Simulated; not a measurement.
**V_Li-H2 in LiF (Fm-3m), charge 0**

Wanted: the geometry of V_Li-H2 at charge 0 in LiF (Fm-3m), and the states that it brings. We take a cell of 54 host atoms with 1 Li taken out and 2 H put in.

Main program and level: unnamed code; plane-wave PAW DFT, PBEsol; relaxation and single points of a defect supercell.

This is a report of a sequence of runs, with most program output left out.

## (1) Starting point

The cell holds 55 atoms: 26 Li, 27 F and 2 H. Its edges and angles: a = 8.499 Å, b = 8.499 Å, c = 8.499 Å, α = 60.0°, β = 60.0°, γ = 60.0°. It derives from LiF (space group Fm-3m). Nearest the centre at fractional (0.667, 0.667, 0.333): H54 at 1.02 Å, H55 at 1.02 Å, F28 at 2.00 Å, F32 at 2.00 Å, F44 at 2.00 Å, F34 at 2.00 Å, F46 at 2.00 Å, F50 at 2.00 Å.

Screening for the image-charge correction: ε∞ = 2.09, ε0 = 9.46, from a response run on this crystal (DFPT, PBEsol) at that run's own cell.

The cell's shortest repeat is 8.5 Å.

Spin is on, and the cell's moment is fixed at 1 μB.

## (2) Relaxation, PBEsol

Each atom starts 0.05 Å or so off its site in a random direction: a symmetric start keeps its symmetry, and would miss off-centre moves and Jahn–Teller distortions. Forces are taken at one point at (¼, ¼, ¼). The electron count is odd, so at least one spin is unpaired; this run locks the moment at 1 μB.

Input file q0_M1.relax/input.yaml:

```yaml
crystal:
  lattice:
    - [0.0, 6.00988155, 6.00988155]
    - [6.00988155, 0.0, 6.00988155]
    - [6.00988155, 6.00988155, 0.0]
  atoms:
    - { symbol: Li, position: [0.0, 0.0, 0.0] }
    - { symbol: F, position: [0.16666667, 0.16666667, 0.16666667] }
    - { symbol: Li, position: [0.0, 0.0, 0.33333333] }
    - { symbol: F, position: [0.16666667, 0.16666667, 0.5] }
    - { symbol: Li, position: [0.0, 0.0, 0.66666667] }
    - { symbol: F, position: [0.16666667, 0.16666667, 0.83333333] }
    - { symbol: Li, position: [0.0, 0.33333333, 0.0] }
    - { symbol: F, position: [0.16666667, 0.5, 0.16666667] }
    - { symbol: Li, position: [0.0, 0.33333333, 0.33333333] }
    - { symbol: F, position: [0.16666667, 0.5, 0.5] }
    - { symbol: Li, position: [0.0, 0.33333333, 0.66666667] }
    - { symbol: F, position: [0.16666667, 0.5, 0.83333333] }
    - { symbol: Li, position: [0.0, 0.66666667, 0.0] }
    - { symbol: F, position: [0.16666667, 0.83333333, 0.16666667] }
    - { symbol: Li, position: [0.0, 0.66666667, 0.33333333] }
    - { symbol: F, position: [0.16666667, 0.83333333, 0.5] }
    - { symbol: Li, position: [0.0, 0.66666667, 0.66666667] }
    - { symbol: F, position: [0.16666667, 0.83333333, 0.83333333] }
    - { symbol: Li, position: [0.33333333, 0.0, 0.0] }
    - { symbol: F, position: [0.5, 0.16666667, 0.16666667] }
    - { symbol: Li, position: [0.33333333, 0.0, 0.33333333] }
    - { symbol: F, position: [0.5, 0.16666667, 0.5] }
    - { symbol: Li, position: [0.33333333, 0.0, 0.66666667] }
    - { symbol: F, position: [0.5, 0.16666667, 0.83333333] }
    - { symbol: Li, position: [0.33333333, 0.33333333, 0.0] }
    - { symbol: F, position: [0.5, 0.5, 0.16666667] }
    - { symbol: Li, position: [0.33333333, 0.33333333, 0.33333333] }
    - { symbol: F, position: [0.5, 0.5, 0.5] }
    - { symbol: Li, position: [0.33333333, 0.33333333, 0.66666667] }
    - { symbol: F, position: [0.5, 0.5, 0.83333333] }
    - { symbol: Li, position: [0.33333333, 0.66666667, 0.0] }
    - { symbol: F, position: [0.5, 0.83333333, 0.16666667] }
    - { symbol: Li, position: [0.33333333, 0.66666667, 0.33333333] }
    - { symbol: F, position: [0.5, 0.83333333, 0.5] }
    - { symbol: Li, position: [0.33333333, 0.66666667, 0.66666667] }
    - { symbol: F, position: [0.5, 0.83333333, 0.83333333] }
    - { symbol: Li, position: [0.66666667, 0.0, 0.0] }
    - { symbol: F, position: [0.83333333, 0.16666667, 0.16666667] }
    - { symbol: Li, position: [0.66666667, 0.0, 0.33333333] }
    - { symbol: F, position: [0.83333333, 0.16666667, 0.5] }
    - { symbol: Li, position: [0.66666667, 0.0, 0.66666667] }
    - { symbol: F, position: [0.83333333, 0.16666667, 0.83333333] }
    - { symbol: Li, position: [0.66666667, 0.33333333, 0.0] }
    - { symbol: F, position: [0.83333333, 0.5, 0.16666667] }
    - { symbol: Li, position: [0.66666667, 0.33333333, 0.33333333] }
    - { symbol: F, position: [0.83333333, 0.5, 0.5] }
    - { symbol: Li, position: [0.66666667, 0.33333333, 0.66666667] }
    - { symbol: F, position: [0.83333333, 0.5, 0.83333333] }
    - { symbol: Li, position: [0.66666667, 0.66666667, 0.0] }
    - { symbol: F, position: [0.83333333, 0.83333333, 0.16666667] }
    - { symbol: F, position: [0.83333333, 0.83333333, 0.5] }
    - { symbol: Li, position: [0.66666667, 0.66666667, 0.66666667] }
    - { symbol: F, position: [0.83333333, 0.83333333, 0.83333333] }
    - { symbol: H, position: [0.581631, 0.581631, 0.418369] }
    - { symbol: H, position: [0.581631, 0.751703, 0.248297] }
  host:
    repeats: [3, 3, 3]
    atoms:
      - { symbol: Li, position: [0.0, 0.0, 0.0] }
      - { symbol: F, position: [0.5, 0.5, 0.5] }
basis:
  ecutwfc: 420
  xc_grid: 2
hamiltonian:
  xc: pbesol
  pseudopotentials: { kind: paw, paw: { folder: soft_1 }, xc_functional: pbe }
kpoints:
  mp_grid: { grid: [1, 1, 1], shift: [0.25, 0.25, 0.25] }
magnetization:
  spin_polarized: true
  initial_magnetization: 1
  spin_locking: { lock_magnetization: hard }
scf:
  occupations: { method: fixed }
  max_iter: 100
output:
  forces: true
  charged_corrections:
    epsilon: 2.09
    static_epsilon: 9.46
    defect_position: [0.666667, 0.666667, 0.333333]
relax:
  f_tol: 0.02
  max_steps: 80
  random_displacement: { amplitude: 0.05, seed: 6517 }
checkpoint:
  write: "../q0_M1.relax.run"
  compress: false
  write_wavefunctions: true
  write_every: 100000
```

Command:

```sh
> dft run input.yaml --threads 4 --pin off --max-ram 7536MiB --backend cpu --events-out ev --progress --plain --runs-dir out
```

The job ended after 85 s (4 threads of Arm Neoverse V1, shared host; peak memory 1.2 GiB; 5.4 min of CPU time).

Relaxation path:

```csv
step,energy less that of the first step (eV),largest force component (eV/Å)
1,0.0000,5.3138
2,-1.4505,3.0037
3,-2.3348,0.5951
4,-2.3960,0.5642
5,-2.4250,0.1713
6,-2.4297,0.2852
7,-2.4708,0.2346
8,-2.4983,0.4079
9,-2.5291,0.3267
10,-2.5625,0.0562
11,-2.5635,0.0489
12,-2.5643,0.0234
13,-2.5651,0.0073
```

The atoms that moved most (Å, from the sites as typed, ahead of the random displacement, the mean shift of all atoms taken out):

```csv
atom,dx,dy,dz,length
H54,-0.002,0.446,1.001,1.096
H55,0.002,0.437,-0.017,0.437
F28,-0.001,-0.021,-0.161,0.162
F32,0.001,0.161,-0.018,0.161
F44,-0.142,-0.021,-0.019,0.145
F34,0.143,-0.018,-0.018,0.145
F50,0.001,-0.018,0.124,0.125
F46,0.000,-0.119,-0.019,0.120
```

The largest force component ends at 0.0073 eV/Å, within the tolerance of 0.02 eV/Å. The energy fell by 2.57 eV, counted from the randomly displaced start.

Neighbours of the ideal centre at the end:

```csv
atom,distance (Å)
H54,0.449
H55,0.583
F32,1.840
F46,1.887
F50,2.124
F34,2.144
F44,2.148
F28,2.168
```

Neighbours of the added atoms: H54: H55 1.03, F46 1.44, F28 2.19 Å; H55: H54 1.03, F32 1.26, F34 2.22 Å.

## (3) Single point

Defect states can disperse in a cell of this size, so the energy is taken again at a 2×2×2 shifted mesh, on the relaxed structure. This run also reports how far each state near the gap is spread, and the spin density at the nuclei.

The sampling is now a 2×2×2 shifted mesh.

Input file q0_M1.point/input.yaml:

```yaml
crystal:
  checkpoint: "../q0_M1.relax.run"
  host: checkpoint
basis:
  ecutwfc: 420
  xc_grid: 2
hamiltonian:
  xc: pbesol
  pseudopotentials: { kind: paw, paw: { folder: soft_1 }, xc_functional: pbe }
kpoints:
  mp_grid: { grid: [2, 2, 2], shift: [0.5, 0.5, 0.5] }
magnetization:
  spin_polarized: true
  initial_magnetization: 1
  spin_locking: { lock_magnetization: hard }
scf:
  occupations: { method: fermi_dirac, width: 0.01 }
  max_iter: 100
output:
  forces: true
  eigenvalues: true
  charged_corrections:
    epsilon: 2.09
    static_epsilon: 9.46
    defect_position: [0.666667, 0.666667, 0.333333]
  eigenstates: { localisation: true }
  populations: true
  efg: {}
checkpoint:
  read: "../q0_M1.relax.run"
  write: "../q0_M1.point.run"
  compress: false
  write_wavefunctions: false
  write_every: 100000
```

Elapsed: 62 s, on 4 threads; peak memory 1.9 GiB.

Under PBEsol at a 2×2×2 shifted mesh the largest force component on this structure is 0.06 eV/Å.

From eigenstates.tsv, first k-point; energies on the run's zero. The participation number counts the atoms that a state is spread over, of 55; bands count from 0.

```csv
spin,band,energy (eV),occupation,participation,largest share on,share
down,128,0.812,1.00,10.4,F22,0.19
down,129,0.843,1.00,20.2,F40,0.09
down,130,0.871,1.00,13.5,F22,0.11
down,131,0.946,1.00,22.9,F22,0.08
down,132,0.958,1.00,9.9,F44,0.14
down,133,0.996,1.00,14.8,F18,0.11
down,134,5.050,0.00,5.3,H54,0.30
down,135,10.421,0.00,51.4,F6,0.03
down,136,11.240,0.00,41.4,F32,0.06
down,137,11.507,0.00,50.8,F32,0.03
down,138,11.718,0.00,44.2,F20,0.05
up,129,0.832,1.00,20.0,F40,0.09
up,130,0.848,1.00,13.9,F22,0.12
up,131,0.910,1.00,10.4,F12,0.14
up,132,0.926,1.00,24.1,F38,0.08
up,133,0.962,1.00,16.9,F18,0.11
up,134,3.461,1.00,6.1,H54,0.27
up,135,10.383,0.00,51.9,F6,0.03
up,136,11.120,0.00,33.1,F32,0.07
up,137,11.460,0.00,51.8,F26,0.03
up,138,11.709,0.00,45.8,F20,0.04
up,139,11.781,0.00,43.6,F14,0.03
```

Under PBEsol at the first k-point of a 2×2×2 shifted mesh, the highest filled state is spin up, spread over 6 of 55 atoms, and the lowest empty one, 1.59 eV above it, is spin down, spread over 5 of 55 atoms.

Valence electrons by atom (Löwdin), nearest atoms first, with the excess over far atoms of the same element, which can also hold differences between inequivalent host sites (the log counts sites from 0):

```csv
atom,distance from the centre (Å),electrons,excess
H54,0.45,0.822,-
H55,0.58,0.757,-
F32,1.84,7.531,-0.189
F46,1.89,7.587,-0.132
F50,2.12,7.711,-0.009
F34,2.14,7.711,-0.009
F44,2.15,7.711,-0.009
F28,2.17,7.711,-0.009
```

The largest moments in the atoms' spheres: H54 0.14, F46 0.11, F32 0.10, H55 0.10, F28 0.03, F44 0.03 μB.

Isotropic hyperfine couplings from the contact spin densities (Fermi contact term with core polarisation, no dipolar part), the largest:

```csv
atom,isotope,distance from the centre (Å),contact spin density (e/Å³),A (MHz)
H54,1H,0.45,1.17,772.5
F32,19F,1.84,1.15,719.7
F46,19F,1.89,1.07,667.8
H55,1H,0.58,0.739,489.4
F28,19F,2.17,0.226,141.0
F44,19F,2.15,0.226,140.9
F34,19F,2.14,0.225,140.3
F50,19F,2.12,0.225,140.1
F24,19F,4.43,0.00659,4.1
F10,19F,4.41,0.00659,4.1
```

## (4) A twin run

A result that moves with a numerical setting isn't converged in it, so settings are changed against the first run's last step.

Input file q0_M1.try0/input.yaml:

```yaml
crystal:
  lattice:
    - [0.0, 6.00988155, 6.00988155]
    - [6.00988155, 0.0, 6.00988155]
    - [6.00988155, 6.00988155, 0.0]
  atoms:
    - { symbol: Li, position: [-0.00093511, 0.00128912, -0.00157367] }
    - { symbol: F, position: [0.17018403, 0.15948731, 0.16757657] }
[... 10 atom lines left out ...]
    - { symbol: Li, position: [-0.00567235, 0.66581153, 0.0034174] }
[... 1 atom line left out ...]
    - { symbol: Li, position: [-0.00372725, 0.6728586, 0.32688653] }
[... 12 atom lines left out ...]
    - { symbol: F, position: [0.48497868, 0.48761364, 0.51196339] }
[... 3 atom lines left out ...]
    - { symbol: F, position: [0.51185467, 0.81796092, 0.18193265] }
[... 1 atom line left out ...]
    - { symbol: F, position: [0.48525143, 0.84454038, 0.51223971] }
[... 4 atom lines left out ...]
    - { symbol: Li, position: [0.66387029, -0.00386807, 0.33396248] }
[... 4 atom lines left out ...]
    - { symbol: F, position: [0.84190995, 0.4876502, 0.15503336] }
[... 1 atom line left out ...]
    - { symbol: F, position: [0.82196882, 0.50766427, 0.49205129] }
[... 3 atom lines left out ...]
    - { symbol: F, position: [0.84218352, 0.84452563, 0.15530066] }
[... 1 atom line left out ...]
    - { symbol: Li, position: [0.65678361, 0.67288405, 0.66633977] }
[... 1 atom line left out ...]
    - { symbol: H, position: [0.7022763, 0.62698787, 0.37236882] }
    - { symbol: H, position: [0.61642863, 0.71348481, 0.28657829] }
  host:
    repeats: [3, 3, 3]
    atoms:
      - { symbol: Li, position: [0.0, 0.0, 0.0] }
      - { symbol: F, position: [0.5, 0.5, 0.5] }
basis:
  ecutwfc: "800 eV"
  xc_grid: 2
hamiltonian:
  xc: pbesol
  pseudopotentials: { kind: paw, paw: { folder: soft_1 }, xc_functional: pbe }
kpoints:
  mp_grid: { grid: [1, 1, 1], shift: [0.25, 0.25, 0.25] }
magnetization:
  spin_polarized: true
  initial_magnetization: 1
  spin_locking: { lock_magnetization: hard }
scf:
  occupations: { method: fixed }
  max_iter: 100
output:
  forces: true
  eigenvalues: true
  charged_corrections:
    epsilon: 2.09
    static_epsilon: 9.46
    defect_position: [0.666667, 0.666667, 0.333333]
```

Run time: 37 s. Hardware: 4 threads; peak memory 2.4 GiB.

The change under test: basis.ecutwfc = "800 eV" (was 420). Keys that steer the run, such as step limits, occupations and the start, can differ too, as the input shows.

The energy moves by -0.131 eV against the sound run on this structure.

From the caveats of place-levels on the PBEsol run of this state at a 2×2×2 shifted mesh, each cut to its opening words:

- charge 0 (1 μB): its alignment with the host at atomic sites is doubtful: the cell is too small to show whether the defect's potential has decayed: take a larger one

## (5) What came out

| Quantity | Value |
| --- | --- |
| charge | 0 |
| total moment | 1.00 μB, locked in the input |
| energy gained in the first finished relaxation of this state as set up | 2.57 eV, from the start as set up |
| largest displacement from the places given at the start | 1.10 Å |
| atoms nearest to the centre | H 0.45, H 0.58, F 1.84, F 1.89, F 2.12, F 2.14, F 2.15, F 2.17 Å |
| highest filled state at the first k-point | spin up, spread over 6 of 55 atoms |
| lowest empty state at the first k-point | 1.59 eV above it, spin down, spread over 5 of 55 atoms |
| largest contact hyperfine coupling | 772 MHz (1H, H54) |

In words: At charge 0 the cell relaxes by 2.57 eV from its start (a figure that depends in part on that start) in its first finished relaxation; after the last one (PBEsol) atoms stand up to 1.10 Å from the places given at the start; at the first k-point the highest filled state is spread over 6 of 55 atoms and the lowest empty one lies 1.59 eV above it. place-levels (PBEsol) holds charge 0 at 1 μB, and puts (+1/0) at 5.71 eV above the valence top, with a gap of 9.06 eV. The energy fell by 2.565 eV from the randomly displaced start; against the sites as typed, H54 ends farthest off, by 1.10 Å, once the mean shift is taken out. What this leaves open: the images are only 8.5 Å apart; PBEsol makes the gap too small and tends to spread out bound carriers.

[Logs are printed without paths, hosts, clocks, repeated set-up lines and the standing remarks that a program may print on its own settings, such as how far it seeks lower states.]

[Hosts, paths, dates, database ids (printed as entryN), source tags and the programs' standing remarks are cut or masked in the printed files.]

[A defect's name tells the site on which it was built; relaxed atoms can leave that site.]

[For some hosts the program warned that the k-mesh of the response run may be too coarse for force constants and the static dielectric constant; such warnings are not shown here.]
